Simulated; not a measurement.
# Calculated records

## Optical response of a layer of Te2Rh (model structure)

The cell holds 3 atoms: 2 Te and 1 Rh. Cell: a = 3.796 Å, b = 3.796 Å, c = 18.030 Å, α = 90.0°, β = 90.0°, γ = 120.0°. All Co replaced by Rh in a single layer of CoTe2. Vacuum lies along c.

```yaml
method: DFT, PBE, plane-wave PAW, default files, scalar-relativistic, independent-particle optical response without local fields (and 2 further levels or steps)
program: unnamed code
settings_of_one_run: response mesh 21×21×1, line width 0.15 eV, carrier damping 0.1 eV, cutoff 420 eV, Fermi-Dirac occupations, smearing width 0.05 eV, geometry relaxed
cost: 3 runs, 45 s in all on 4 threads of Intel Xeon Platinum 8488C (Sapphire Rapids), shared host (the runs of this entry)
notes: Values taken over the cell’s volume include its vacuum. The program’s warnings: optics band completion and optics on partly filled bands. The Fermi-Dirac width of 0.05 eV acts as an electron temperature of 580 K in the carriers’ term. The carriers’ damping of 0.1 eV is typed, not computed; it shapes the response at the lowest energies. Spin-orbit coupling is left out although heavy atoms are present.
gap_on_the_path: 0 eV
strongest_absorbance_peak: 1.94 eV
peak_absorbance: 19.6 %
```

At this level (PBE, independent particles) the Te2Rh sheet is metallic or nearly so and absorbs 12.3 % of green light at normal incidence. In the base run the highest peak of the absorbance, the carriers’ rise at the lowest energies apart, is 19.6 % of normally incident light, at 1.94 eV (E ∥ x, up to 20 eV).

[Logs are printed without paths, hosts, clocks, repeated set-up lines and the standing remarks that a program may print on its own settings, such as how far it seeks lower states.]

[Hosts, paths, dates, database ids (printed as entryN), source tags and the programs' standing remarks are cut or masked in the printed files.]
